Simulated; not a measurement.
## The complex V_C-V_C in C (Fd-3m) at charge −1

Wanted: the geometry of V_C-V_C at charge −1 in C (Fd-3m), and the states that it brings. We take a cell of 128 host atoms with 2 C taken out.

Program: an electronic-structure code. Level of theory: plane-wave PAW DFT, PBEsol; relaxation and single points of a defect supercell at fixed charge in a uniform background. Results are calculated unless marked as measured.

## Step 1: Set-up

The cell holds 126 atoms: 126 C. Its edges and angles: a = 10.052 Å, b = 10.052 Å, c = 10.052 Å, α = 60.0°, β = 60.0°, γ = 60.0°. It derives from C (space group Fd-3m). Nearest the centre at fractional (0.406, 0.531, 0.531): C53 at 1.94 Å, C84 at 1.94 Å, C83 at 1.94 Å, C54 at 1.94 Å, C77 at 1.94 Å, C60 at 1.94 Å, C55 at 2.63 Å, C76 at 2.63 Å. The cell carries charge −1.

Screening for the image-charge correction: ε∞ = 5.87, ε0 = 5.87, from a response run on this crystal (DFPT, PBEsol) at that run's own cell.

The cell's shortest repeat is 10.1 Å.

The total moment is held at 1 μB.

## Step 2: Relaxation, PBEsol

Random displacements of about 0.05 Å break the site symmetry at the start, so that the relaxation can reach a distorted minimum if there is one. Forces are taken at one point at (¼, ¼, ¼). The cell holds 1 electron more than the neutral one, with a uniform background that keeps it neutral on the whole. The electron count is odd, so at least one spin is unpaired; this run locks the moment at 1 μB.

qm1_M1.relax/input.yaml reads:

```yaml
crystal:
  lattice:
    - [0.0, 7.10752372, 7.10752372]
    - [7.10752372, 0.0, 7.10752372]
    - [7.10752372, 7.10752372, 0.0]
  atoms:
    - { symbol: C, position: [0.0, 0.0, 0.0] }
    - { symbol: C, position: [0.0625, 0.0625, 0.0625] }
[... 13 atom lines left out ...]
    - { symbol: C, position: [0.0625, 0.3125, 0.8125] }
[... 5 atom lines left out ...]
    - { symbol: C, position: [0.0625, 0.5625, 0.5625] }
    - { symbol: C, position: [0.0, 0.5, 0.75] }
    - { symbol: C, position: [0.0625, 0.5625, 0.8125] }
[... 4 atom lines left out ...]
    - { symbol: C, position: [0.0, 0.75, 0.5] }
    - { symbol: C, position: [0.0625, 0.8125, 0.5625] }
    - { symbol: C, position: [0.0, 0.75, 0.75] }
[... 3 atom lines left out ...]
    - { symbol: C, position: [0.25, 0.0, 0.25] }
[... 1 atom line left out ...]
    - { symbol: C, position: [0.25, 0.0, 0.5] }
[... 3 atom lines left out ...]
    - { symbol: C, position: [0.25, 0.25, 0.0] }
[... 4 atom lines left out ...]
    - { symbol: C, position: [0.3125, 0.3125, 0.5625] }
    - { symbol: C, position: [0.25, 0.25, 0.75] }
    - { symbol: C, position: [0.3125, 0.3125, 0.8125] }
    - { symbol: C, position: [0.25, 0.5, 0.0] }
[... 1 atom line left out ...]
    - { symbol: C, position: [0.25, 0.5, 0.25] }
    - { symbol: C, position: [0.3125, 0.5625, 0.3125] }
    - { symbol: C, position: [0.25, 0.5, 0.5] }
    - { symbol: C, position: [0.25, 0.5, 0.75] }
    - { symbol: C, position: [0.3125, 0.5625, 0.8125] }
[... 2 atom lines left out ...]
    - { symbol: C, position: [0.25, 0.75, 0.25] }
    - { symbol: C, position: [0.3125, 0.8125, 0.3125] }
    - { symbol: C, position: [0.25, 0.75, 0.5] }
    - { symbol: C, position: [0.3125, 0.8125, 0.5625] }
    - { symbol: C, position: [0.25, 0.75, 0.75] }
[... 12 atom lines left out ...]
    - { symbol: C, position: [0.5625, 0.3125, 0.3125] }
    - { symbol: C, position: [0.5, 0.25, 0.5] }
    - { symbol: C, position: [0.5625, 0.3125, 0.5625] }
    - { symbol: C, position: [0.5, 0.25, 0.75] }
    - { symbol: C, position: [0.5625, 0.3125, 0.8125] }
[... 2 atom lines left out ...]
    - { symbol: C, position: [0.5, 0.5, 0.25] }
    - { symbol: C, position: [0.5625, 0.5625, 0.3125] }
    - { symbol: C, position: [0.5625, 0.5625, 0.5625] }
    - { symbol: C, position: [0.5, 0.5, 0.75] }
    - { symbol: C, position: [0.5625, 0.5625, 0.8125] }
[... 1 atom line left out ...]
    - { symbol: C, position: [0.5625, 0.8125, 0.0625] }
    - { symbol: C, position: [0.5, 0.75, 0.25] }
    - { symbol: C, position: [0.5625, 0.8125, 0.3125] }
    - { symbol: C, position: [0.5, 0.75, 0.5] }
    - { symbol: C, position: [0.5625, 0.8125, 0.5625] }
[... 13 atom lines left out ...]
    - { symbol: C, position: [0.8125, 0.3125, 0.3125] }
    - { symbol: C, position: [0.75, 0.25, 0.5] }
    - { symbol: C, position: [0.8125, 0.3125, 0.5625] }
[... 4 atom lines left out ...]
    - { symbol: C, position: [0.75, 0.5, 0.25] }
    - { symbol: C, position: [0.8125, 0.5625, 0.3125] }
    - { symbol: C, position: [0.75, 0.5, 0.5] }
[... 10 atom lines left out ...]
    - { symbol: C, position: [0.8125, 0.8125, 0.8125] }
  host:
    repeats: [4, 4, 4]
    atoms:
      - { symbol: C, position: [0.0, 0.0, 0.0] }
      - { symbol: C, position: [0.25, 0.25, 0.25] }
total_charge: -1
basis:
  ecutwfc: 420
  xc_grid: 2
hamiltonian:
  xc: pbesol
  pseudopotentials: { kind: paw, paw: { folder: soft_1 }, xc_functional: pbe }
kpoints:
  mp_grid: { grid: [1, 1, 1], shift: [0.25, 0.25, 0.25] }
magnetization:
  spin_polarized: true
  initial_magnetization: 1
  spin_locking: { lock_magnetization: hard }
scf:
  occupations: { method: fixed }
  max_iter: 80
output:
  forces: true
  charged_corrections:
    epsilon: 5.87
    static_epsilon: 5.87
    defect_position: [0.40625, 0.53125, 0.53125]
relax:
  f_tol: 0.02
  max_steps: 80
  random_displacement: { amplitude: 0.05, seed: 7016 }
checkpoint:
  write: "../qm1_M1.relax.run"
  compress: false
  write_wavefunctions: true
  write_every: 100000
```

Command:

```
$ dft run input.yaml --threads 4 --pin off --max-ram 15073MiB --backend cpu --events-out ev --progress --plain --runs-dir out
```

Numbers of over 12 decimals in the logs are rounded to 6 here.

Log:

```text
[... repeated set-up lines and file paths are left out, and long positions are rounded to six places ...]
Engine: dft, aarch64-unknown-linux-gnu
Pseudopotentials: kind: paw
Pseudopotential: C, paw, valence charge 4, recommended cutoff 420 eV (normal), soft_1/C.paw
Functional definition: PBEsol
  exchange = pbesol_x
  correlation = pbesol_c
Crystal: 126 atoms, lattice volume = 718.100 Å³
Basis set: ecut = 420 eV, 14163 PW (Γ), exchange–correlation on 144×144×144 points (8 copies of the dense FFT grid, shifted against one another)
Bands: 379, of which v1, the nominal top of the filled ones, is band 253 counted from 1 (252 counted from 0)
Symmetry: 1 space group operations
k-points: 1
Non-local potential: C, projectors of the file, l = 0: 2, l = 1: 2, l = 2: 1
PAW form: soft (Blöchl's): semilocal exchange-correlation on the pseudo side does not see the compensation charge
PAW frozen core: C, regenerated for the run's functional, and the local potential with it (the file was generated under x = pbe(κ = 0.804, μ = 0.219515), c = pbe(β = 0.066725))
PAW one-centre angular grid: C, 110 points (default); XC on 64 Gauss nodes
Initial density: superposition of atomic densities (chi_scale 0.1, normalization cell)
Starting moments: Σ|m| = 1 μB on 126 of 126 sites
Initial wavefunctions: pseudopotential atomic-orbital guess
Functional: x = pbesol(κ = 0.804, μ = 0.123457), c = pbesol(β = 0.046)
SCF iter   1: F=—  HF=-31081.230185 eV  |F-HF|=—  |Δ(HF+E_count)|=         —  Δρ=6.90e-2 (↑6.86e-2 ↓6.90e-2)  dr2=9.45e1  dr2_m=1.12e-1  M=1.000 μB ∫|m|=1.003 μB  β_m=0.30  ethr=3.10e-3  ⟨swp⟩=5.0  Hψ=2562  notcnv=0  defer=248
preconditioner: auto → Resta (q_TF=auto, 2.573 Å⁻¹)  ε∞=4.3  [insulator: Δε(μ)=0.109 eV  Ē_g=17.077 eV  n_scr=180 (ndim 8)  ℏωp=31.1 eV  f_vac=0.000  ε∞_Penn≈4.3]
spin=Collinear: Resta preconditioning applied to the charge; magnetization (m = ρ↑ − ρ↓) channel mixes plain (no charge-response kernel on spin).
SCF iter   2: F=—  HF=-31064.218719 eV  |F-HF|=—  |Δ(HF+E_count)|=    1.70e1  Δρ=5.00e-2 (↑4.98e-2 ↓5.00e-2)  dr2=5.04e1  dr2_m=6.26e-2  M=1.000 μB ∫|m|=1.013 μB  β_m=0.65  ethr=3.10e-3  ⟨swp⟩=3.0  Hψ=1284  notcnv=0  defer=248
SCF iter   3: F=—  HF=-31046.236284 eV  |F-HF|=—  |Δ(HF+E_count)|=    1.80e1  Δρ=1.52e-2 (↑1.49e-2 ↓1.52e-2)  dr2=1.16e1  dr2_m=9.24e-2  M=1.000 μB ∫|m|=1.115 μB  β_m=0.50  ethr=3.10e-3  ⟨swp⟩=3.0  Hψ=1047  notcnv=0  defer=248
SCF iter   4: F=—  HF=-31044.825414 eV  |F-HF|=—  |Δ(HF+E_count)|=    1.41e0  Δρ=6.42e-3 (↑3.88e-3 ↓6.42e-3)  dr2=5.72e-1  dr2_m=3.57e-2  M=1.000 μB ∫|m|=1.103 μB  β_m=0.64  ethr=2.29e-3  ⟨swp⟩=3.0  Hψ=794  notcnv=0  defer=240
SCF iter   5: F=—  HF=-31044.924172 eV  |F-HF|=—  |Δ(HF+E_count)|=   9.88e-2  Δρ=4.42e-3 (↑2.31e-3 ↓4.42e-3)  dr2=3.29e-1  dr2_m=1.66e-2  M=1.000 μB ∫|m|=1.116 μB  β_m=0.59  ethr=1.13e-4  ⟨swp⟩=3.0  Hψ=840  notcnv=0  defer=249
SCF iter   6: F=—  HF=-31044.932435 eV  |F-HF|=—  |Δ(HF+E_count)|=   8.26e-3  Δρ=1.99e-3 (↑1.42e-3 ↓1.99e-3)  dr2=1.07e-1  dr2_m=3.21e-3  M=1.000 μB ∫|m|=1.119 μB  β_m=0.72  ethr=6.51e-5  ⟨swp⟩=3.0  Hψ=552  notcnv=0  defer=249
SCF iter   7: F=—  HF=-31044.936265 eV  |F-HF|=—  |Δ(HF+E_count)|=   3.83e-3  Δρ=8.75e-4 (↑8.00e-4 ↓8.75e-4)  dr2=2.83e-2  dr2_m=6.03e-4  M=1.000 μB ∫|m|=1.122 μB  β_m=0.63  ethr=2.12e-5  ⟨swp⟩=3.0  Hψ=621  notcnv=0  defer=249
SCF iter   8: F=—  HF=-31044.935280 eV  |F-HF|=—  |Δ(HF+E_count)|=   9.85e-4  Δρ=4.00e-4 (↑4.00e-4 ↓3.95e-4)  dr2=5.12e-3  dr2_m=3.52e-4  M=1.000 μB ∫|m|=1.129 μB  β_m=0.61  ethr=5.61e-6  ⟨swp⟩=2.0  Hψ=558  notcnv=0  defer=249
SCF iter   9: F=—  HF=-31044.934476 eV  |F-HF|=—  |Δ(HF+E_count)|=   8.04e-4  Δρ=1.89e-4 (↑1.16e-4 ↓1.89e-4)  dr2=1.86e-4  dr2_m=1.25e-4  M=1.000 μB ∫|m|=1.133 μB  β_m=0.73  ethr=1.01e-6  ⟨swp⟩=2.0  Hψ=792  notcnv=0  defer=237
SCF iter  10: F=—  HF=-31044.934675 eV  |F-HF|=—  |Δ(HF+E_count)|=   1.99e-4  Δρ=1.49e-4 (↑1.49e-4 ↓6.75e-5)  dr2=2.00e-4  dr2_m=6.40e-5  M=1.000 μB ∫|m|=1.138 μB  β_m=0.79  ethr=3.68e-8  ⟨swp⟩=3.0  Hψ=982  notcnv=0  defer=237
SCF iter  11: F=—  HF=-31044.934750 eV  |F-HF|=—  |Δ(HF+E_count)|=   7.52e-5  Δρ=8.14e-5 (↑8.14e-5 ↓7.93e-5)  dr2=1.09e-4  dr2_m=2.87e-5  M=1.000 μB ∫|m|=1.142 μB  β_m=0.75  ethr=3.68e-8  ⟨swp⟩=3.0  Hψ=941  notcnv=0  defer=237
SCF iter  12: F=—  HF=-31044.934809 eV  |F-HF|=—  |Δ(HF+E_count)|=   5.90e-5  Δρ=6.57e-5 (↑6.57e-5 ↓6.21e-5)  dr2=1.15e-5  dr2_m=2.50e-5  M=1.000 μB ∫|m|=1.149 μB  β_m=0.88  ethr=2.17e-8  ⟨swp⟩=3.0  Hψ=1010  notcnv=0  defer=237
SCF iter  13: F=—  HF=-31044.934882 eV  |F-HF|=—  |Δ(HF+E_count)|=   7.26e-5  Δρ=7.61e-5 (↑7.59e-5 ↓7.61e-5)  dr2=1.12e-5  dr2_m=3.64e-5  M=1.000 μB ∫|m|=1.157 μB  β_m=0.53  ethr=1.98e-9  ⟨swp⟩=5.0  Hψ=1907  notcnv=0
SCF iter  14: F=-31044.935178 eV  HF=-31044.935114 eV  |F-HF|=6.49e-5  |Δ(HF+E_count)|=   2.32e-4  Δρ=1.23e-4 (↑1.12e-4 ↓1.23e-4)  dr2=1.78e-5  dr2_m=8.89e-5  M=1.000 μB ∫|m|=1.180 μB  β_m=0.43  ethr=2.22e-9  ⟨swp⟩=4.0  Hψ=1351  notcnv=0  defer=237
SCF iter  15: F=-31044.935770 eV  HF=-31044.935610 eV  |F-HF|=1.61e-4  |Δ(HF+E_count)|=   4.96e-4  Δρ=1.88e-4 (↑1.68e-4 ↓1.88e-4)  dr2=2.74e-5  dr2_m=2.06e-4  M=1.000 μB ∫|m|=1.221 μB  β_m=0.62  ethr=2.22e-9  ⟨swp⟩=4.0  Hψ=1473  notcnv=0  defer=238
SCF iter  16: F=-31044.937751 eV  HF=-31044.937359 eV  |F-HF|=3.92e-4  |Δ(HF+E_count)|=   1.75e-3  Δρ=3.08e-4 (↑3.08e-4 ↓2.80e-4)  dr2=1.22e-4  dr2_m=5.55e-4  M=1.000 μB ∫|m|=1.305 μB  β_m=0.71  ethr=2.22e-9  ⟨swp⟩=5.0  Hψ=1602  notcnv=0  defer=246
SCF iter  17: F=-31044.943994 eV  HF=-31044.942985 eV  |F-HF|=1.01e-3  |Δ(HF+E_count)|=   5.63e-3  Δρ=4.65e-4 (↑4.65e-4 ↓4.30e-4)  dr2=1.75e-4  dr2_m=1.30e-3  M=1.000 μB ∫|m|=1.492 μB  β_m=0.79  ethr=2.22e-9  ⟨swp⟩=6.0  Hψ=2037  notcnv=0  defer=249
SCF iter  18: F=-31044.956692 eV  HF=-31044.956360 eV  |F-HF|=3.32e-4  |Δ(HF+E_count)|=   1.34e-2  Δρ=3.83e-4 (↑3.83e-4 ↓3.71e-4)  dr2=5.55e-4  dr2_m=8.62e-4  M=1.000 μB ∫|m|=1.907 μB  β_m=1.00  ethr=2.22e-9  ⟨swp⟩=6.0  Hψ=2174  notcnv=0  defer=249
SCF iter  19: F=-31044.935488 eV  HF=-31044.935400 eV  |F-HF|=8.83e-5  |Δ(HF+E_count)|=   2.10e-2  Δρ=1.71e-4 (↑1.71e-4 ↓1.36e-4)  dr2=5.47e-5  dr2_m=1.50e-4  M=1.000 μB ∫|m|=1.195 μB  β_m=1.00  ethr=2.22e-9  ⟨swp⟩=7.0  Hψ=2639  notcnv=0  defer=239  recentre
SCF iter  20: F=-31044.938925 eV  HF=-31044.939250 eV  |F-HF|=3.25e-4  |Δ(HF+E_count)|=   3.85e-3  Δρ=4.91e-4 (↑2.44e-4 ↓4.91e-4)  dr2=1.27e-3  dr2_m=8.39e-4  M=1.000 μB ∫|m|=1.355 μB  β_m=0.96  ethr=2.22e-9  ⟨swp⟩=6.0  Hψ=2009  notcnv=0  defer=249  recentre
[...]
relax step   3: F+E_penalty+E_count = -31052.74900179 eV  Δ(F+E_penalty+E_count) = -1.555e0 eV  max|allowed force component| = 2.342e-1 eV/Å  Δτ_max = 0.0559 Å  (10 SCF iters, dr2 threshold 1.00e-4 eV, accepted)
relax step   4: F+E_penalty+E_count = -31052.59082816 eV  Δ(F+E_penalty+E_count) = +1.582e-1 eV  max|allowed force component| = 1.120e0 eV/Å  Δτ_max = 0.0729 Å  (11 SCF iters, dr2 threshold 3.43e-6 eV, rejected (line search))
relax step   5: F+E_penalty+E_count = -31052.76166152 eV  Δ(F+E_penalty+E_count) = -1.266e-2 eV  max|allowed force component| = 4.759e-2 eV/Å  Δτ_max = 0.0157 Å  (14 SCF iters, accepted)
relax step   6: F+E_penalty+E_count = -31052.76212533 eV  Δ(F+E_penalty+E_count) = -4.638e-4 eV  max|allowed force component| = 1.602e-2 eV/Å  Δτ_max = 0.0025 Å  (10 SCF iters, accepted)
SCF iter   1: F=—  HF=-31052.762895 eV  |F-HF|=—  |Δ(HF+E_count)|=         —  Δρ=5.10e-5 (↑4.08e-5 ↓5.10e-5)  dr2=4.35e-5  dr2_m=2.24e-6  M=1.000 μB ∫|m|=2.382 μB  β_m=0.30  ethr=8.30e-8  ⟨swp⟩=4.5  Hψ=1421  notcnv=0  defer=236
SCF iter   2: F=—  HF=-31052.762177 eV  |F-HF|=—  |Δ(HF+E_count)|=   7.18e-4  Δρ=3.01e-5 (↑2.82e-5 ↓3.01e-5)  dr2=1.24e-5  dr2_m=9.03e-7  M=1.000 μB ∫|m|=2.382 μB  β_m=0.45  ethr=8.60e-9  ⟨swp⟩=2.0  Hψ=779  notcnv=0  defer=236
SCF iter   3: F=—  HF=-31052.762175 eV  |F-HF|=—  |Δ(HF+E_count)|=   2.44e-6  Δρ=1.92e-5 (↑1.14e-5 ↓1.92e-5)  dr2=4.47e-6  dr2_m=5.38e-7  M=1.000 μB ∫|m|=2.382 μB  β_m=0.47  ethr=2.45e-9  ⟨swp⟩=3.0  Hψ=1105  notcnv=0  defer=236
SCF iter   4: F=—  HF=-31052.762174 eV  |F-HF|=—  |Δ(HF+E_count)|=   3.51e-7  Δρ=6.25e-6 (↑4.24e-6 ↓6.25e-6)  dr2=1.68e-7  dr2_m=1.49e-7  M=1.000 μB ∫|m|=2.382 μB  β_m=0.74  ethr=8.86e-10  ⟨swp⟩=2.5  Hψ=1020  notcnv=0  defer=236
SCF iter   5: F=—  HF=-31052.762174 eV  |F-HF|=—  |Δ(HF+E_count)|=   2.43e-7  Δρ=4.78e-6 (↑2.37e-6 ↓4.78e-6)  dr2=1.53e-7  dr2_m=7.28e-8  M=1.000 μB ∫|m|=2.383 μB  β_m=0.87  ethr=1.98e-11  ⟨swp⟩=4.0  Hψ=1824  notcnv=0
SCF iter   6: F=—  HF=-31052.762175 eV  |F-HF|=—  |Δ(HF+E_count)|=   1.11e-7  Δρ=3.02e-6 (↑2.06e-6 ↓3.02e-6)  dr2=1.03e-7  dr2_m=3.04e-8  M=1.000 μB ∫|m|=2.383 μB  β_m=0.93  ethr=3.03e-11  ⟨swp⟩=3.0  Hψ=1004  notcnv=0  defer=236
iter 7 did not close the SCF: its close was put off for a magnetic moment that had not settled (scf_convergence_deferred on its scf_iter line)
SCF iter   7: F=-31052.762175 eV  HF=-31052.762175 eV  |F-HF|=1.96e-8  |Δ(HF+E_count)|=   5.37e-8  Δρ=1.21e-6 (↑1.01e-6 ↓1.21e-6)  dr2=2.78e-8  dr2_m=4.55e-9  M=1.000 μB ∫|m|=2.383 μB  β_m=0.92  ethr=1.98e-11  ⟨swp⟩=4.0  Hψ=1761  notcnv=0
SCF iter   8: F=-31052.762175 eV  HF=-31052.762175 eV  |F-HF|=1.75e-8  |Δ(HF+E_count)|=   7.00e-9  Δρ=7.45e-7 (↑7.45e-7 ↓6.17e-7)  dr2=2.06e-8  dr2_m=8.85e-10  M=1.000 μB ∫|m|=2.383 μB  ethr=5.50e-12  ⟨swp⟩=1.0  Hψ=1744  notcnv=0
SCF 7 converged in 8 iterations: F = -31052.762175 eV  dr2 = 2.06e-8
relax step   7: F+E_penalty+E_count = -31052.76217462 eV  Δ(F+E_penalty+E_count) = -4.929e-5 eV  max|allowed force component| = 3.062e-3 eV/Å  Δτ_max = 0.0012 Å  (8 SCF iters, accepted)
NSCF: frozen V_eff on 1 k-points
the band table was solved once a step of the walk had ended and its energy, with any forces and stress, was formed, with the checks that follow a solve (3716 applications of the Hamiltonian). They found nothing against the state; [...]
SCF converged after 8 iterations
Stability checked in part: among states of this total moment the steps that led to this state did not find it unstable. No probe was made; neither looks for a lower state of another moment (fixed_total_moment; see scf.lower_state_search)
Magnetization: 1.0000 μB (253.0000 up, 252.0000 down)
Absolute magnetization: 2.3870 μB (∫|ρ↑−ρ↓|, with the PAW one-centre terms)
Spin contamination: 0.5615 ħ² per cell (⟨S²⟩ above its minimum at these occupations)
Per-site moments (μB) at R_I (Å): [(0.000525003, 0.634788), (-9.517490128353243e-5, 0.634629), (0.00101506, 0.634690), [... 123 left out ...]
Free energy (F): -31052.762175 eV
Harris-Foulkes:  -31052.762175 eV  (|F-HF|=1.75e-8)
Internal energy: -31052.762175 eV  (E = F + TS)
E sigma→0 (E₀):  -31052.762175 eV
Fermi energy:    14.607263 (↑ 14.571250, ↓ 14.607263) eV
--- Per-component energies (eV) ---
  E_band       = 2121.988225
  E_kinetic    = 11357.628014
  E_local      = -7479.821250  (includes V_loc(G=0)·N_el)
  E_nonlocal   = 2900.152122
  E_hartree    = 1872.764002
  E_xc         = -5984.945973
  E_vxc        = -7414.965186  (∫ρ·V_xc dr)
  E_paw        = -12107.946564  (= ΣΔE_a)
  E_vpaw       = -986.536145  (= ΣTr[D̂ρ^β])
  E_aug_tail   = 0.002563  (compensation charges beyond the density's cutoff)
  E_ewald      = -21613.253750
  E_core_change = 2.658661  (= ΣΔE_core)
  E_smearing   = -0.000000  (= −TS)
  E_closure    = 0.000000  (closes the sum)
  E_deformation_potential = -21.467516  (in the stress; not in F)
  Σ components = -31052.762175   (vs F -31052.762175, Δ=0.00e0)
--- Forces (eV/Å), atoms counted from 1 ---
  atom   1  C      0.00016629     0.00015270     0.00007580
  atom   2  C      0.00007131     0.00055864     0.00045293
  [... 50 atoms left out ...]
  atom  53  C      0.00130981    -0.00031326     0.00002690
  atom  54  C      0.00005545    -0.00015548     0.00011650
  [... 4 atoms left out ...]
  atom  59  C     -0.00017085     0.00020808     0.00026982
  atom  60  C     -0.00138985     0.00133704    -0.00035318
  atom  61  C     -0.00011915     0.00053693    -0.00060435
  [... 15 atoms left out ...]
  atom  77  C      0.00208192    -0.00116226     0.00303376
  [... 5 atoms left out ...]
  atom  83  C     -0.00071827    -0.00010736    -0.00165476
  atom  84  C     -0.00051017     0.00179686    -0.00173355
  atom  85  C      0.00063547    -0.00043109     0.00045795
  [... 5 atoms left out ...]
  atom  91  C     -0.00192627    -0.00271692    -0.00061195
  [... 35 atoms left out ...]
  max |Σ_I F_I| component: 2.78e-5 eV/Å
--- Charged-cell corrections in eV (Makov–Payne, q = -1.000 e, ε = 5.870) ---
  F (periodic)     = -31052.762175  (uncorrected; the corrections below are reported, never added to it)
  E_corr1          = +0.395605  (monopole, q²α_M/2εL)
  F Makov-Payne    = -31052.366570  (F + E_corr1; no measured alignment; for a localised charge, not one spread in a band: unchecked)
  no potential alignment in this run, which stands beside a crystal: run the host's input off dft write-host-input, and read the two finished runs by dft place-levels (neither reads a slab, a wire or a sheet, whose cell leaves a vacuum)
--- Band table (eV) ---
  k-point 0 ↑: bands = ["-8.3468", "-7.4850", "-6.9439", "-6.9303", [... 371 left out ...] "24.0051", "24.0372", "24.0559", "24.1325"]
  k-point 0 ↓: bands = ["-8.3415", "-7.4789", "-6.9355", "-6.9254", [... 371 left out ...] "24.0123", "24.0495", "24.0662", "24.1417"]
--- Relaxed structure (7 steps of the walk, 6 accepted, 0 SCFs on fresh bases) ---
  F+E_penalty+E_count = -31052.76217462 eV   max|allowed force component| = 3.062e-3 eV/Å
  atoms:
    - { symbol: C, position: [-3.492094137087917e-5, 6.640284003125905e-5, 9.125808363894886e-5] }
    - { symbol: C, position: [0.062681, 0.062580, 0.062606] }
    [... 50 atoms left out ...]
    - { symbol: C, position: [0.246942, 0.496142, 0.496180] }
    - { symbol: C, position: [0.246286, 0.499218, 0.758865] }
    [... 4 atoms left out ...]
    - { symbol: C, position: [0.312703, 0.808726, 0.316343] }
    - { symbol: C, position: [0.246283, 0.758853, 0.499246] }
    - { symbol: C, position: [0.312351, 0.811154, 0.563140] }
    [... 15 atoms left out ...]
    - { symbol: C, position: [0.566165, 0.304380, 0.562522] }
    [... 5 atoms left out ...]
    - { symbol: C, position: [0.566168, 0.562491, 0.304438] }
    - { symbol: C, position: [0.565732, 0.567216, 0.567209] }
    - { symbol: C, position: [0.499585, 0.501062, 0.748514] }
    [... 5 atoms left out ...]
    - { symbol: C, position: [0.499586, 0.748509, 0.501087] }
    [... 35 atoms left out ...]
```

It took 6.8 min on 4 threads of Arm Neoverse V2, shared host; peak memory 3.2 GiB.

(Continued in part 2 of 2.)

[Logs are printed without paths, hosts, clocks, repeated set-up lines and the standing remarks that a program may print on its own settings, such as how far it seeks lower states.]

[Hosts, paths, dates, database ids (printed as entryN), source tags and the programs' standing remarks are cut or masked in the printed files.]

[A defect's name tells the site on which it was built; relaxed atoms can leave that site.]

[For some hosts the program warned that the k-mesh of the response run may be too coarse for force constants and the static dielectric constant; such warnings are not shown here.]
